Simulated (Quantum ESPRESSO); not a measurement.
# Monolayer InSe: surface electronic structure, part 4 of 6

Aim: the bands that angle-resolved photoemission would see on monolayer InSe, and the vacuum level.

From the literature, measured:
- Spin–orbit splitting, v1 (±3/2) to v1 (±1/2) splitting at Gamma: 400 meV (micro-ARPES; exfoliated monolayer under graphene; 100 K; Graphene-covered monolayer; splitting between valence subbands, may include more than pure spin-orbit coupling; large uncertainty). “Indirect to direct gap crossover in two-dimensional InSe revealed by ARPES”, 2019, arxiv:1901.06943.

Quantum ESPRESSO 7.5; DFT, PBEsol, plane waves, ultrasoft GBRV pseudopotentials, scalar-relativistic (the session's first sound run).

So far, gap on the k-mesh (eV): step 2 (the crystal that the slab is cut from) 0.323.

### Step 6. Bands by layer

The bands are solved at chosen points on the fixed potential, and their plane-wave coefficients give each state's share by layer.

File bands.in:

```
&control
  calculation = 'bands'
  prefix = 'pes'
  outdir = './tmp'
  pseudo_dir = './pp'
  verbosity = 'high'
/
&system
  ibrav = 0
  nat = 4
  ntyp = 2
  ecutwfc = 40.0
  ecutrho = 200.0
  occupations = 'smearing'
  nbnd = 27
  smearing = 'fd'
  degauss = 0.00147
/
&electrons
  conv_thr = 2.4e-08
  mixing_beta = 0.3
  electron_maxstep = 120
  mixing_mode = 'local-TF'
  diago_full_acc = .true.
/
ATOMIC_SPECIES
Se 78.9710 se_pbesol_v1.uspp.F.UPF
In 114.8180 in_pbesol_v1.4.uspp.F.UPF
CELL_PARAMETERS angstrom
 3.999999720 0.000000000 0.000000000
 -1.999999860 3.464099750 0.000000000
 0.000000000 0.000000000 20.357710560
ATOMIC_POSITIONS crystal
Se 0.333333330 0.666666670 0.630373120
In 0.666666670 0.333333330 0.567715500
In 0.666666670 0.333333330 0.432348150
Se 0.333333330 0.666666670 0.369729060
K_POINTS crystal
48
 0.33333333 0.33333333 0.00000000 1
 0.31666667 0.31666667 0.00000000 1
 0.30000000 0.30000000 0.00000000 1
 0.28333333 0.28333333 0.00000000 1
 0.26666667 0.26666667 0.00000000 1
 0.25000000 0.25000000 0.00000000 1
 ! [... 40 more points ...]
 0.36666667 0.26666667 0.00000000 1
 0.35000000 0.30000000 0.00000000 1
```

Command:

```
$ OMP_NUM_THREADS=1 mpirun -n 4 pw.x -nk 4 -in bands.in > bands.out
```

What it wrote:

```text
[banner, memory and clock lines left out]
Program PWSCF v.7.5 starts

          URL

     Atomic positions and unit cell read from directory:
     ./tmp/pes.save/

     Message from routine setup:
     using ibrav=0 with symmetry is DISCOURAGED, use correct ibrav instead

     G-vector sticks info

     bravais-lattice index     =            0
     lattice parameter (alat)  =       7.5589  a.u.
     unit-cell volume          =    1903.6008 (a.u.)^3
     number of atoms/cell      =            4
     number of atomic types    =            2
     number of electrons       =        38.00
     number of Kohn-Sham states=           27
     kinetic-energy cutoff     =      40.0000  Ry
     charge density cutoff     =     200.0000  Ry
     Exchange-correlation= SLA  PW   PSX  PSC
                           (   1   4  10   8   0   0   0)

     celldm(1)=   7.558904  celldm(2)=   0.000000  celldm(3)=   0.000000
     celldm(4)=   0.000000  celldm(5)=   0.000000  celldm(6)=   0.000000

     crystal axes: (cart. coord. in units of alat)
               a(1) = (   1.000000   0.000000   0.000000 )
               a(2) = (  -0.500000   0.866025   0.000000 )
               a(3) = (   0.000000   0.000000   5.089428 )

     reciprocal axes: (cart. coord. in units 2 pi/alat)
               b(1) = (  1.000000  0.577351 -0.000000 )
               b(2) = (  0.000000  1.154701  0.000000 )
               b(3) = (  0.000000 -0.000000  0.196486 )

     PseudoPot. # 1 for Se read from file:
     ./pp/se_pbesol_v1.uspp.F.UPF
     Pseudo is Ultrasoft + core correction, Zval =  6.0
     Generated by new atomic code, or converted to UPF format
     Using radial grid of  877 points,  6 beta functions with:
                l(1) =   0
                l(2) =   0
                l(3) =   1
                l(4) =   1
                l(5) =   2
                l(6) =   2
     Q(r) pseudized with  8 coefficients,  rinner =    1.300   1.300   1.300
                                                       1.300   1.300

     PseudoPot. # 2 for In read from file:
     ./pp/in_pbesol_v1.4.uspp.F.UPF
     Pseudo is Ultrasoft + core correction, Zval = 13.0
     Generated by new atomic code, or converted to UPF format
     Using radial grid of  889 points,  6 beta functions with:
                l(1) =   0
                l(2) =   0
                l(3) =   1
                l(4) =   1
                l(5) =   2
                l(6) =   2
     Q(r) pseudized with  6 coefficients,  rinner =    1.400   1.400   1.400
                                                       1.400   1.400

     atomic species   valence    mass     pseudopotential
     Se                6.00    78.97100     Se( 1.00)
     In               13.00   114.81800     In( 1.00)

      6 Sym. Ops. (no inversion) found

                                    s                        frac. trans.

      isym =  1     identity

 cryst.   s( 1) = (     1          0          0      )
                  (     0          1          0      )
                  (     0          0          1      )

 cart.    s( 1) = (  1.0000000  0.0000000  0.0000000 )
                  (  0.0000000  1.0000000  0.0000000 )
                  (  0.0000000  0.0000000  1.0000000 )

      isym =  2     120 deg rotation - cryst. axis [0,0,1]

 cryst.   s( 2) = (     0          1          0      )
                  (    -1         -1          0      )
                  (     0          0          1      )

 cart.    s( 2) = ( -0.5000000 -0.8660258  0.0000000 )
                  (  0.8660250 -0.5000000  0.0000000 )
                  (  0.0000000  0.0000000  1.0000000 )

      isym =  3     120 deg rotation - cryst. axis [0,0,-1]

 cryst.   s( 3) = (    -1         -1          0      )
                  (     1          0          0      )
                  (     0          0          1      )

 cart.    s( 3) = ( -0.5000000  0.8660258  0.0000000 )
                  ( -0.8660250 -0.5000000  0.0000000 )
                  (  0.0000000  0.0000000  1.0000000 )

      isym =  4     inv. 180 deg rotation - cart. axis [1,0,0]

 cryst.   s( 4) = (    -1          0          0      )
                  (     1          1          0      )
                  (     0          0          1      )

 cart.    s( 4) = ( -1.0000000  0.0000000  0.0000000 )
                  (  0.0000000  1.0000000  0.0000000 )
                  (  0.0000000  0.0000000  1.0000000 )

      isym =  5     inv. 180 deg rotation - cryst. axis [0,1,0]

 cryst.   s( 5) = (     1          1          0      )
                  (     0         -1          0      )
                  (     0          0          1      )

 cart.    s( 5) = (  0.5000000  0.8660258  0.0000000 )
                  (  0.8660250 -0.5000000  0.0000000 )
                  (  0.0000000  0.0000000  1.0000000 )

      isym =  6     inv. 180 deg rotation - cryst. axis [1,1,0]

 cryst.   s( 6) = (     0         -1          0      )
                  (    -1          0          0      )
                  (     0          0          1      )

 cart.    s( 6) = (  0.5000000 -0.8660258  0.0000000 )
                  ( -0.8660250 -0.5000000  0.0000000 )
                  (  0.0000000  0.0000000  1.0000000 )

   Cartesian axes

     site n.     atom                  positions (alat units)
         1        Se     tau(   1) = (  -0.0000000   0.5773500   3.2082386  )
         2        In     tau(   2) = (   0.5000000   0.2886750   2.8893472  )
         3        In     tau(   3) = (   0.5000000   0.2886750   2.2004048  )
         4        Se     tau(   4) = (  -0.0000000   0.5773500   1.8817094  )

   Crystallographic axes

     site n.     atom                  positions (cryst. coord.)
         1        Se     tau(   1) = (  0.3333333  0.6666667  0.6303731  )
         2        In     tau(   2) = (  0.6666667  0.3333333  0.5677155  )
         3        In     tau(   3) = (  0.6666667  0.3333333  0.4323481  )
         4        Se     tau(   4) = (  0.3333333  0.6666667  0.3697291  )

     number of k points=    48  Fermi-Dirac smearing, width (Ry)=  0.0015
                       cart. coord. in units 2pi/alat
        k(    1) = (   0.3333333   0.5773505   0.0000000), wk =   0.0416667
        k(    2) = (   0.3166667   0.5484830   0.0000000), wk =   0.0416667
        k(    3) = (   0.3000000   0.5196155   0.0000000), wk =   0.0416667
        k(    4) = (   0.2833333   0.4907480   0.0000000), wk =   0.0416667
        k(    5) = (   0.2666667   0.4618804   0.0000000), wk =   0.0416667
        k(    6) = (   0.2500000   0.4330129   0.0000000), wk =   0.0416667
        k(    7) = (   0.2333333   0.4041454   0.0000000), wk =   0.0416667
        k(    8) = (   0.2166667   0.3752779   0.0000000), wk =   0.0416667
        k(    9) = (   0.2000000   0.3464103   0.0000000), wk =   0.0416667
        k(   10) = (   0.1833333   0.3175428   0.0000000), wk =   0.0416667
        k(   11) = (   0.1666667   0.2886753   0.0000000), wk =   0.0416667
        k(   12) = (   0.1500000   0.2598077   0.0000000), wk =   0.0416667
        k(   13) = (   0.1333333   0.2309402   0.0000000), wk =   0.0416667
        k(   14) = (   0.1166667   0.2020727   0.0000000), wk =   0.0416667
        k(   15) = (   0.1000000   0.1732052   0.0000000), wk =   0.0416667
        k(   16) = (   0.0833333   0.1443376   0.0000000), wk =   0.0416667
[...]
cryst. coord.
[...]
k(   41) = (   0.4666667   0.0666667   0.0000000), wk =   0.0416667
        k(   42) = (   0.4500000   0.1000000   0.0000000), wk =   0.0416667
        k(   43) = (   0.4333333   0.1333333   0.0000000), wk =   0.0416667
        k(   44) = (   0.4166667   0.1666667   0.0000000), wk =   0.0416667
        k(   45) = (   0.4000000   0.2000000   0.0000000), wk =   0.0416667
        k(   46) = (   0.3833333   0.2333333   0.0000000), wk =   0.0416667
        k(   47) = (   0.3666667   0.2666667   0.0000000), wk =   0.0416667
        k(   48) = (   0.3500000   0.3000000   0.0000000), wk =   0.0416667

     Dense  grid:    90569 G-vectors     FFT dimensions: (  36,  36, 180)

     Smooth grid:    65075 G-vectors     FFT dimensions: (  32,  32, 160)

     Dynamical RAM for                 wfc:       3.35 MB

     Dynamical RAM for     wfc (w. buffer):       3.35 MB

     Dynamical RAM for           str. fact:       2.76 MB

     Dynamical RAM for           local pot:       0.00 MB

     Dynamical RAM for          nlocal pot:       8.93 MB

     Dynamical RAM for                qrad:       2.27 MB

     Dynamical RAM for          rho,v,vnew:       9.49 MB

     Dynamical RAM for           G-vectors:       5.68 MB

     Dynamical RAM for          h,s,v(r/c):       0.13 MB

     Dynamical RAM for          <psi|beta>:       0.03 MB

     Dynamical RAM for                 psi:       6.70 MB

     Dynamical RAM for                hpsi:       6.70 MB

     Dynamical RAM for                spsi:       6.70 MB

     Dynamical RAM for      wfcinit/wfcrot:       6.72 MB

     Dynamical RAM for           addusdens:      65.99 MB

     The potential is recalculated from file :
     ./tmp/pes.save/charge-density

     negative rho (up, down):  3.565E-04 0.000E+00
     Starting wfcs are   26 randomized atomic wfcs +    1 random wfcs

     Band Structure Calculation
     Davidson diagonalization with overlap

     Computing kpt #:     1  of    12 on this pool

     Computing kpt #:     2  of    12 on this pool

     Computing kpt #:     3  of    12 on this pool

     Computing kpt #:     4  of    12 on this pool

     Computing kpt #:     5  of    12 on this pool

     Computing kpt #:     6  of    12 on this pool

     Computing kpt #:     7  of    12 on this pool

     Computing kpt #:     8  of    12 on this pool

     Computing kpt #:     9  of    12 on this pool

     Computing kpt #:    10  of    12 on this pool

     Computing kpt #:    11  of    12 on this pool

     Computing kpt #:    12  of    12 on this pool

     ethr =  6.32E-11,  avg # of iterations = 67.3

     End of band structure calculation

          k = 0.3333 0.5774 0.0000 (  8094 PWs)   bands (ev):

   -15.4052 -15.3027 -15.2187 -15.0968 -14.9707 -14.9258 -14.9115 -14.8164
   -14.8113 -14.6000 -12.5346 -12.4589  -6.7923  -5.9932  -4.4785  -4.1326
    -3.0616  -2.5665  -2.3917   1.2536   1.9691   2.7858   3.7850   5.2255
     6.3273   6.3528   6.7913

          k = 0.3167 0.5485 0.0000 (  8092 PWs)   bands (ev):

   -15.4049 -15.3021 -15.2187 -15.0964 -14.9715 -14.9250 -14.9114 -14.8185
   -14.8091 -14.6002 -12.5410 -12.4647  -6.7933  -5.9931  -4.4549  -4.1076
    -3.0899  -2.5719  -2.3671   1.2704   1.9616   2.7852   3.8004   5.1764
     6.1253   6.4328   6.7639

          k = 0.3000 0.5196 0.0000 (  8082 PWs)   bands (ev):

   -15.4035 -15.3000 -15.2190 -15.0952 -14.9734 -14.9235 -14.9114 -14.8219
   -14.8057 -14.6009 -12.5612 -12.4833  -6.7925  -5.9867  -4.3866  -4.0372
    -3.1709  -2.5891  -2.2948   1.3201   1.9455   2.7812   3.8437   5.0614
     5.8916   6.3668   6.6970

          k = 0.2833 0.4907 0.0000 (  8098 PWs)   bands (ev):

   -15.4007 -15.2962 -15.2194 -15.0933 -14.9758 -14.9217 -14.9117 -14.8252
   -14.8024 -14.6023 -12.5967 -12.5160  -6.7845  -5.9655  -4.2788  -3.9293
    -3.2858  -2.6185  -2.1892   1.3977   1.9298   2.7734   3.9059   4.9182
     5.6426   6.2765   6.6074

          k = 0.2667 0.4619 0.0000 (  8110 PWs)   bands (ev):

   -15.3961 -15.2904 -15.2200 -15.0909 -14.9783 -14.9204 -14.9125 -14.8282
   -14.7993 -14.6045 -12.6476 -12.5632  -6.7654  -5.9224  -4.1379  -3.7918
    -3.4138  -2.6597  -2.0656   1.4951   1.9206   2.7661   3.9762   4.7682
     5.3883   6.2189   6.4935

          k = 0.2500 0.4330 0.0000 (  8122 PWs)   bands (ev):

   -15.3895 -15.2822 -15.2207 -15.0882 -14.9805 -14.9199 -14.9138 -14.8306
[...]
5.1409   6.2106   6.3405

          k = 0.2333 0.4041 0.0000 (  8094 PWs)   bands (ev):

[...]
4.9136   6.1423   6.2510

          k = 0.2167 0.3753 0.0000 (  8116 PWs)   bands (ev):

[...]
4.7244   5.9221   6.1869

          k = 0.2000 0.3464 0.0000 (  8140 PWs)   bands (ev):

[...]
4.6028   5.7009   6.0885

          k = 0.1833 0.3175 0.0000 (  8139 PWs)   bands (ev):

[...]
4.5727   5.4876   5.8565

          k = 0.1667 0.2887 0.0000 (  8143 PWs)   bands (ev):

[...]
4.6127   5.2860   5.6404

          k = 0.1500 0.2598 0.0000 (  8151 PWs)   bands (ev):

[...]
4.6874   5.0983   5.4446

          k = 0.1333 0.2309 0.0000 (  8161 PWs)   bands (ev):

[...]
4.7748   4.9260   5.2713

          k = 0.1167 0.2021 0.0000 (  8163 PWs)   bands (ev):

[...]
4.7706   4.8568   5.1268

          k = 0.1000 0.1732 0.0000 (  8167 PWs)   bands (ev):

[...]
4.6348   4.8947   5.0419

          k = 0.0833 0.1443 0.0000 (  8161 PWs)   bands (ev):

[...]
4.5212   4.8461   5.0583

[...]
k = 0.4667 0.3464 0.0000 (  8132 PWs)   bands (ev):

[...]
6.0385   6.0454   6.8134

          k = 0.4500 0.3753 0.0000 (  8152 PWs)   bands (ev):

[...]
5.7950   6.1501   6.8704

          k = 0.4333 0.4041 0.0000 (  8136 PWs)   bands (ev):

[...]
5.5601   6.2548   6.9109

          k = 0.4167 0.4330 0.0000 (  8120 PWs)   bands (ev):

[...]
5.3896   6.3597   6.9323

          k = 0.4000 0.4619 0.0000 (  8108 PWs)   bands (ev):

[...]
5.3435   6.4696   6.9089

          k = 0.3833 0.4907 0.0000 (  8098 PWs)   bands (ev):

[...]
-14.8011 -14.6011 -12.5767 -12.4976  -6.8218  -6.0260  -4.2791  -3.8965
    -3.1887  -2.6023  -2.2960   1.3603   1.8615   2.8366   3.8311   4.6799
     5.4681   6.5828   6.8292

          k = 0.3667 0.5196 0.0000 (  8080 PWs)   bands (ev):

   -15.4045 -15.3010 -15.2189 -15.0949 -14.9741 -14.9224 -14.9109 -14.8227
   -14.8050 -14.6005 -12.5551 -12.4778  -6.8044  -6.0060  -4.3855  -4.0261
    -3.1351  -2.5840  -2.3344   1.3105   1.9238   2.7996   3.8275   4.9692
     5.7359   6.6880   6.6998

          k = 0.3500 0.5485 0.0000 (  8094 PWs)   bands (ev):

   -15.4050 -15.3022 -15.2188 -15.0964 -14.9716 -14.9249 -14.9114 -14.8187
   -14.8090 -14.6002 -12.5402 -12.4640  -6.7948  -5.9956  -4.4547  -4.1061
    -3.0845  -2.5712  -2.3731   1.2694   1.9587   2.7875   3.7989   5.1624
     6.0625   6.5334   6.7636

     XML data file, pseudopotentials, collected wavefunctions

                                        0.00s GPU  (     922 calls)
```

Elapsed: 50 s, on 4 MPI ranks of Intel Xeon Platinum 8488C (Sapphire Rapids), shared host; 3.3 min of CPU time.

A(k,E), total over k along the path and E. Zero: valence-band maximum.

Values in eV⁻¹, 12 rows by 16 columns, each cell a mean:
```
0.94 0.68 0.64 1.51 1.30 1.50 1.77 1.73 1.56 1.95 1.91 1.69 1.53 2.28 1.38 0.95
1.20 1.17 1.23 1.20 1.60 0.94 0.22 0.43 1.03 0.37 0.30 0.55 0.79 0.46 0.79 1.18
1.40 1.50 1.40 1.10 0.96 0.79 0.94 0.86 1.00 1.64 1.61 1.31 1.16 1.57 1.64 1.42
0.19 0.13 0.11 0.11 0.15 0.66 0.94 0.89 0.31 0.17 0.31 0.63 0.79 0.35 0.17 0.19
0.08 0.08 0.10 0.14 0.19 0.24 0.34 0.28 0.21 0.17 0.13 0.11 0.11 0.09 0.08 0.08
0.17 0.37 0.85 0.95 1.18 2.24 3.70 2.95 1.68 1.12 0.96 0.52 0.24 0.22 0.19 0.17
1.85 1.53 1.00 1.69 2.38 2.27 0.89 1.63 2.36 1.99 2.04 2.55 2.81 2.09 1.79 1.86
1.14 1.83 2.60 1.95 1.17 0.27 0.18 0.20 0.71 1.51 1.18 1.14 1.38 2.04 1.82 1.14
1.66 1.14 0.45 0.48 0.88 0.89 0.87 0.88 0.90 0.71 0.74 0.70 0.48 0.56 1.08 1.65
0.39 0.49 0.85 0.78 0.21 0.12 0.11 0.11 0.15 0.51 0.88 0.41 0.19 0.20 0.28 0.38
1.30 1.21 0.93 0.86 0.83 0.76 0.71 0.73 0.80 0.85 0.89 1.12 1.09 1.12 1.23 1.30
0.39 0.33 0.20 0.13 0.14 0.20 0.25 0.23 0.16 0.13 0.18 0.46 0.71 0.67 0.51 0.40
```
Columns: k along the path (Å⁻¹) from 0 to 2.48; rows upwards: E (eV) from -6.51 to 5.17.

A(k,E), top over k along the path and E. Zero: valence-band maximum.

Ten even steps from '_' (0.02 eV⁻¹) to '@' (2.57 eV⁻¹), each cell a mean:
```
......____..::::......::--::....::----::......__..::::......
__________............______..........::::::::::--::..______
..........____..::::________________________....________....
........::::::::__..::______........__________________......
....................__::::::____..::--::....______::::......
__________________....______....______..::::----::..________
______________________::::::..______________________________
____________________________________________________________
____________________________________________________________
____________........::::::::::::......______________________
______............::++%%@@%%++--::........__________________
........____..::====++--..--++========::::::::::::::........
--::::::::--++==--==..______..----::::==++++****++--::::::--
..::::::--==::::::______________::::::..........::==--::::..
..::--==--::::..__________________..::............::::--::..
----::__________..................____________________::----
____________......________________....______________________
________..::..________________________::..__________________
::::::::..______________________________..::........::::::::
................__________________..........................
......____________________________________..................
____________________________________________________________
```
Columns: k along the path (Å⁻¹) from 0 to 2.48; rows upwards: E (eV) from -6.51 to 5.17.

A(k,E), middle over k along the path and E. Zero: valence-band maximum.

Values in eV⁻¹, 12 rows by 16 columns, each cell a mean:
```
0.34 0.24 0.22 0.46 0.40 0.57 0.65 0.66 0.51 0.55 0.59 0.55 0.52 0.80 0.47 0.34
0.58 0.56 0.55 0.48 0.52 0.22 0.05 0.09 0.27 0.11 0.09 0.16 0.22 0.14 0.38 0.57
0.65 0.67 0.57 0.35 0.20 0.12 0.13 0.12 0.20 0.48 0.48 0.38 0.34 0.53 0.68 0.65
0.09 0.06 0.04 0.03 0.03 0.09 0.12 0.12 0.05 0.04 0.10 0.21 0.26 0.12 0.07 0.09
0.03 0.03 0.03 0.04 0.04 0.04 0.04 0.04 0.04 0.04 0.03 0.03 0.03 0.03 0.03 0.03
0.06 0.14 0.29 0.27 0.25 0.28 0.32 0.30 0.26 0.27 0.30 0.17 0.07 0.07 0.06 0.06
0.56 0.39 0.16 0.17 0.19 0.14 0.06 0.10 0.16 0.16 0.20 0.41 0.54 0.50 0.50 0.57
0.25 0.36 0.41 0.27 0.13 0.03 0.03 0.03 0.07 0.20 0.19 0.22 0.30 0.36 0.32 0.25
0.22 0.18 0.09 0.08 0.15 0.18 0.18 0.18 0.17 0.11 0.18 0.21 0.15 0.16 0.20 0.23
0.05 0.06 0.11 0.12 0.05 0.03 0.03 0.03 0.04 0.09 0.12 0.06 0.03 0.03 0.04 0.05
0.26 0.28 0.33 0.41 0.45 0.45 0.42 0.43 0.45 0.43 0.35 0.25 0.17 0.18 0.23 0.26
0.12 0.10 0.07 0.06 0.07 0.11 0.15 0.13 0.09 0.06 0.07 0.15 0.22 0.21 0.16 0.12
```
Columns: k along the path (Å⁻¹) from 0 to 2.48; rows upwards: E (eV) from -6.51 to 5.17.

Peaks of A(k,E) at the labelled points: for each region the eleven nearest the zero at most, each over 6 % of that point's highest, and the highest may be left out; weight and spread sum the levels within three half widths or 0.3 eV, so near peaks share levels. Peaks of the spectral function, the first 40 of 73 rows:

| point | weight on | E (eV) | A (1/eV) | weight near the peak | rms spread of levels (eV) |
| --- | --- | --- | --- | --- | --- |
| K | total | -5.53 | 2.221 | 1 | 0 |
| K | total | -4.73 | 2.244 | 1 | 0 |
| K | total | -3.21 | 2.547 | 2 | 0.173 |
| K | total | -2.89 | 2.559 | 2 | 0.173 |
| K | total | -1.79 | 2.48 | 1 | 0 |
| K | total | -1.25 | 3.359 | 2 | 0.087 |
| K | total | 2.51 | 2.254 | 1 | 0 |
| K | total | 3.23 | 2.31 | 1 | 0 |
| K | total | 4.05 | 2.272 | 1 | 0 |
| K | total | 5.05 | 2.217 | 1 | 0 |
| K | top | -5.53 | 0.728 | 0.323 | 0 |
| K | top | -4.73 | 0.984 | 0.443 | 0 |
| K | top | -3.21 | 1.046 | 0.857 | 0.173 |
| K | top | -2.89 | 1.131 | 0.857 | 0.173 |
| K | top | -1.79 | 0.92 | 0.371 | 0 |
| K | top | -1.29 | 1.219 | 0.665 | 0.084 |
| K | top | 2.51 | 0.479 | 0.206 | 0 |
| K | top | 3.23 | 0.731 | 0.324 | 0 |
| K | top | 4.05 | 0.488 | 0.207 | 0 |
| K | top | 5.05 | 0.706 | 0.32 | 0 |
| K | middle | -5.53 | 0.701 | 0.324 | 0 |
| K | middle | -4.73 | 0.242 | 0.099 | 0 |
| K | middle | -3.21 | 0.398 | 0.254 | 0.165 |
| K | middle | -2.89 | 0.272 | 0.254 | 0.165 |
| K | middle | -1.79 | 0.575 | 0.23 | 0 |
| K | middle | -1.13 | 1.245 | 0.641 | 0.068 |
| K | middle | 2.51 | 1.246 | 0.566 | 0 |
| K | middle | 3.23 | 0.786 | 0.324 | 0 |
| K | middle | 4.05 | 1.272 | 0.576 | 0 |
| K | middle | 5.05 | 0.71 | 0.316 | 0 |
| Γ | total | -5.47 | 2.143 | 1 | 0 |
| Γ | total | -3.07 | 2.166 | 1 | 0 |
| Γ | total | -0.45 | 8.21 | 5 | 0.153 |
| Γ | total | 1.61 | 2.239 | 1 | 0 |
| Γ | total | 2.77 | 2.218 | 1 | 0 |
| Γ | total | 5.03 | 4.61 | 2 | 0 |
| Γ | top | -5.47 | 0.392 | 0.181 | 0 |
| Γ | top | -3.07 | 0.824 | 0.38 | 0 |
| Γ | top | -0.45 | 3.871 | 2.284 | 0.143 |
| Γ | top | 1.61 | 0.957 | 0.428 | 0 |

(Part 4 of 6 ends here.)

[Logs are printed without paths, hosts, clocks, repeated set-up lines and the standing remarks that a program may print on its own settings, such as how far it seeks lower states.]

[Hosts, paths, dates, database ids (printed as entryN), source tags and the programs' standing remarks are cut or masked in the printed files.]

[Maps of the electrostatic potential energy from the unnamed code leave out the sawtooth potential of an applied field or a dipole correction, so their vacuum need not be flat; work functions include it.]
